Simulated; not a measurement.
**K2TiF6 (P-3m1): the host for defect calculations**

Aim: the runs on the perfect crystal K2TiF6 (P-3m1) that a defect calculation needs first.

Main program and level: unnamed code; plane-wave PAW DFT, PBEsol; relaxation of the defect-free supercell in its symmetry, in the first sound run; inputs show where later runs differ.

Most raw output is cut from this account.

**1. Set-up**

The structure is trigonal, space group P-3m1 (No. 164). Conventional cell: a = 5.711 Å, b = 5.711 Å, c = 4.635 Å, α = 90.00°, β = 90.00°, γ = 120.00°. K has 12 F at 2.81 to 3.00 Å nearest. Ti has 6 F at 1.87 Å nearest. Nearest to F lie 1 Ti at 1.87 Å and 4 K at 2.81 to 3.00 Å. Nearest to F lie 1 Ti at 1.87 Å and 4 K at 2.81 to 3.00 Å. Farther neighbours and most contacts between anions are not listed.

**2. Defect free supercell relaxed in its symmetry**

This cell, the one that will hold the defects, is built from the relaxed host. Its coarser k-points can move the atoms a little, so it is relaxed from the symmetric sites, as the reference for the test of stability.

pristine.symmetric/input.yaml reads:

```yaml
crystal:
  lattice:
    - [-8.5671013873, 4.9462182921, 4.6353978766]
    - [8.5671013873, -4.9462182921, 4.6353978766]
    - [2.8557004624, 4.9462182921, -4.6353978766]
  atoms:
    - { symbol: K, position: [0.1832393981, 0.0165727314, 0.5] }
    - { symbol: K, position: [0.1832393981, 0.5165727314, 0.0] }
    - { symbol: K, position: [0.6832393981, 0.0165727314, 0.0] }
    - { symbol: K, position: [0.6832393981, 0.5165727314, 0.5] }
    - { symbol: K, position: [0.3167606019, 0.4834272686, 0.5] }
    - { symbol: K, position: [0.3167606019, 0.9834272686, 0.0] }
    - { symbol: K, position: [0.8167606019, 0.4834272686, 0.0] }
    - { symbol: K, position: [0.8167606019, 0.9834272686, 0.5] }
[... 24 atom lines left out ...]
    - { symbol: F, position: [0.0341873201, 0.1912585521, 0.0] }
    - { symbol: F, position: [0.0341873201, 0.6912585521, 0.5] }
    - { symbol: F, position: [0.5341873201, 0.1912585521, 0.5] }
    - { symbol: F, position: [0.5341873201, 0.6912585521, 0.0] }
basis:
  ecutwfc: 420
  xc_grid: 2
hamiltonian:
  xc: pbesol
kpoints:
  mp_grid: { grid: [1, 1, 1] }
scf:
  occupations: { method: fermi_dirac, width: 0.01 }
  max_iter: 100
  lower_state_search: "off"
output:
  forces: true
relax:
  f_tol: 0.015
  max_steps: 60
  escape_saddle: false
checkpoint:
  write: "../pristine.symmetric.run"
  compress: false
  write_wavefunctions: false
  write_every: 100000
```

Run with:

```sh
$ dft run input.yaml --threads 4 --pin off --max-ram 9420MiB --backend cpu --events-out ev --progress --plain --runs-dir out
```

Wall time 4.1 s (4 threads of Arm Neoverse V1, shared host); peak memory 0.68 GiB; 13 s of CPU time.

No atom moved by 0.005 Å in the relaxation.

**3. Defect free supercell relaxed from displaced atoms**

This step: plane-wave PAW DFT, PBEsol; relaxation of the defect-free supercell from random displacements, a test of the host's stability.

pristine.rattled/input.yaml, as its differences from pristine.symmetric/input.yaml of step 2:

```diff
@@ -57,6 +57,6 @@
   f_tol: 0.015
-  max_steps: 60
-  escape_saddle: false
+  max_steps: 120
+  random_displacement: { amplitude: 0.06, seed: 87 }
 checkpoint:
-  write: "../pristine.symmetric.run"
+  write: "../pristine.rattled.run"
   compress: false
```

Run time: 11 s. Hardware: 4 threads; peak memory 0.68 GiB.

Relaxation path:

| step | energy less that of the first step (eV) | largest force component (eV/Å) |
| --- | --- | --- |
| 1 | 0.0000 | 3.0173 |
| 2 | -0.3711 | 1.0967 |
| 3 | -0.5841 | 0.1514 |
| 4 | -0.6012 | 0.0173 |
| 5 | -0.6018 | 0.0057 |

The atoms that moved most (Å, from the sites as typed, ahead of the random displacement, the mean shift of all atoms taken out):

| atom | dx | dy | dz | length |
| --- | --- | --- | --- | --- |
| F33 | -0.007 | 0.001 | 0.012 | 0.014 |
| F19 | 0.007 | -0.001 | -0.011 | 0.013 |
| F27 | -0.002 | 0.006 | -0.011 | 0.013 |
| F18 | 0.004 | -0.003 | -0.011 | 0.012 |
| F26 | 0.000 | 0.005 | -0.011 | 0.012 |
| F24 | 0.001 | -0.005 | 0.010 | 0.012 |
| F15 | 0.006 | -0.005 | 0.008 | 0.011 |
| F36 | -0.005 | 0.001 | 0.010 | 0.011 |

Final coordinates:

```
K Ti F
1.0
    -8.56710    4.94622    4.63540
     8.56710   -4.94622    4.63540
     2.85570    4.94622   -4.63540
K Ti F
8 4 24
Cartesian
  -0.0035 3.2935 -1.3956
  2.8519 -1.6526 3.2386
  -5.7142 3.2921 3.2379
  -0.0028 3.2929 3.2402
  2.8498 1.6464 1.3830
  5.7063 -3.2987 6.0159
  -2.8618 1.6477 6.0165
  2.8497 1.6466 6.0193
  -0.0042 -0.0035 -0.0042
  5.7074 -0.0026 -0.0103
  -2.8604 4.9437 -0.0101
  -0.0050 -0.0036 4.6315
  -1.5116 5.7177 -1.0529
  1.3448 0.7696 3.5898
  -7.2195 5.7148 3.5910
  -1.5093 5.7169 3.5836
  -1.3458 0.7721 3.5800
  4.3656 0.7709 3.5726
  -4.1993 5.7193 3.5723
  -1.3433 0.7727 8.2137
  2.8504 3.3845 -1.0420
  5.7081 -1.5613 3.5880
  -2.8587 3.3853 3.5874
  2.8520 3.3842 3.5936
  -0.0051 1.5550 1.0338
  5.7065 1.5558 1.0274
  -2.8621 6.5027 1.0267
  -0.0051 1.5544 5.6701
  4.3566 -0.7754 1.0308
  10.0672 -0.7758 1.0367
  1.5010 4.1695 1.0382
  4.3576 -0.7761 5.6678
  1.3345 -0.7790 1.0499
  7.0474 -0.7784 1.0419
  -1.5191 4.1696 1.0416
  1.3356 -0.7792 5.6832
```

The relaxation ends 17 meV an atom lower than the displaced start, with a largest force component of 0.0057 eV/Å.

**4. Host on a dense mesh**

This step: plane-wave PAW DFT, PBEsol; single point of the defect-free host, a test of the k-point sampling.

System of this step: K2TiF6 (P-3m1). It takes space group P-3m1 (No. 164, trigonal). The conventional cell has a = 5.711 Å, b = 5.711 Å, c = 4.635 Å, α = 90.00°, β = 90.00°, γ = 120.00°. Nearest to K lie 12 F at 2.81 to 3.00 Å. Nearest to Ti lie 6 F at 1.87 Å. Nearest to F lie 1 Ti at 1.87 Å and 4 K at 2.81 to 3.00 Å. Farther neighbours and most contacts between anions are not listed.

dense/input.yaml reads:

```yaml
crystal:
  lattice:
    - [5.7114009248, 0.0, 0.0]
    - [-2.8557004624, 4.9462182921, 0.0]
    - [0.0, 0.0, 4.6353978766]
  atoms:
    - { symbol: K, position: [0.3333333333, 0.6666666667, 0.6998121294] }
    - { symbol: K, position: [0.6666666667, 0.3333333333, 0.3001878706] }
    - { symbol: Ti, position: [0.0, 0.0, 0.0] }
    - { symbol: F, position: [0.3141424639, 0.157071232, 0.7745541278] }
    - { symbol: F, position: [0.842928768, 0.157071232, 0.7745541278] }
    - { symbol: F, position: [0.842928768, 0.6858575361, 0.7745541278] }
    - { symbol: F, position: [0.157071232, 0.3141424639, 0.2254458722] }
    - { symbol: F, position: [0.6858575361, 0.842928768, 0.2254458722] }
    - { symbol: F, position: [0.157071232, 0.842928768, 0.2254458722] }
basis:
  ecutwfc: 420
  xc_grid: 2
hamiltonian:
  xc: pbesol
kpoints:
  mp_grid: { grid: [6, 6, 6] }
scf:
  occupations: { method: fermi_dirac, width: 0.01 }
  max_iter: 100
  lower_state_search: "off"
checkpoint:
  write: "../dense.run"
  compress: false
  write_wavefunctions: false
  write_every: 100000
```

The job ended after 2.5 s (4 threads; peak memory 0.52 GiB; 9.4 s of CPU time).

**5. Defect free supercell at the zone centre**

The supercell is run at the zone centre, to see how far that sampling misses the dense mesh.

System of this step: K2TiF6 (P-3m1). It takes space group P-3m1 (No. 164, trigonal). The conventional cell has a = 5.711 Å, b = 5.711 Å, c = 4.635 Å, α = 90.00°, β = 90.00°, γ = 120.00°. Nearest to K lie 12 F at 2.81 to 3.00 Å. Nearest to Ti lie 6 F at 1.87 Å. Nearest to F lie 1 Ti at 1.87 Å and 4 K at 2.81 to 3.00 Å. Nearest to F lie 1 Ti at 1.87 Å and 4 K at 2.81 to 3.00 Å. Farther neighbours and most contacts between anions are not listed.

pristine.sampling_gamma/input.yaml, as its differences from pristine.rattled/input.yaml of step 3:

```diff
@@ -53,10 +53,4 @@
   lower_state_search: "off"
-output:
-  forces: true
-relax:
-  f_tol: 0.015
-  max_steps: 120
-  random_displacement: { amplitude: 0.06, seed: 87 }
 checkpoint:
-  write: "../pristine.rattled.run"
+  write: "../pristine.sampling_gamma.run"
   compress: false
```

Elapsed: 2.1 s, on 4 threads; peak memory 0.67 GiB; 7.5 s of CPU time.

**6. Summary of results**

```yaml
supercell_relaxed_in_its_symmetry_less_the_displaced_and_relaxed_one: 0.000 eV
energy_an_atom_at_the_zone_centre_alone_less_that_on_the_dense_mesh: 0.003 eV
```

What this shows: Step 3: The energy fell by 0.602 eV from the randomly displaced start; against the sites as typed, F33 ends farthest off, by 0.01 Å, once the mean shift is taken out. The displaced cell ends within 0.01 eV of the symmetric one relaxed in its symmetry, so no lower structure shows in this supercell. All at zero temperature.

[Logs are printed without paths, hosts, clocks, repeated set-up lines and the standing remarks that a program may print on its own settings, such as how far it seeks lower states.]

[Hosts, paths, dates, database ids (printed as entryN), source tags and the programs' standing remarks are cut or masked in the printed files.]

[Runs of the host that timed out are not shown.]

[For some hosts the program warned that the k-mesh of the response run may be too coarse for force constants and the static dielectric constant; such warnings are not always shown.]
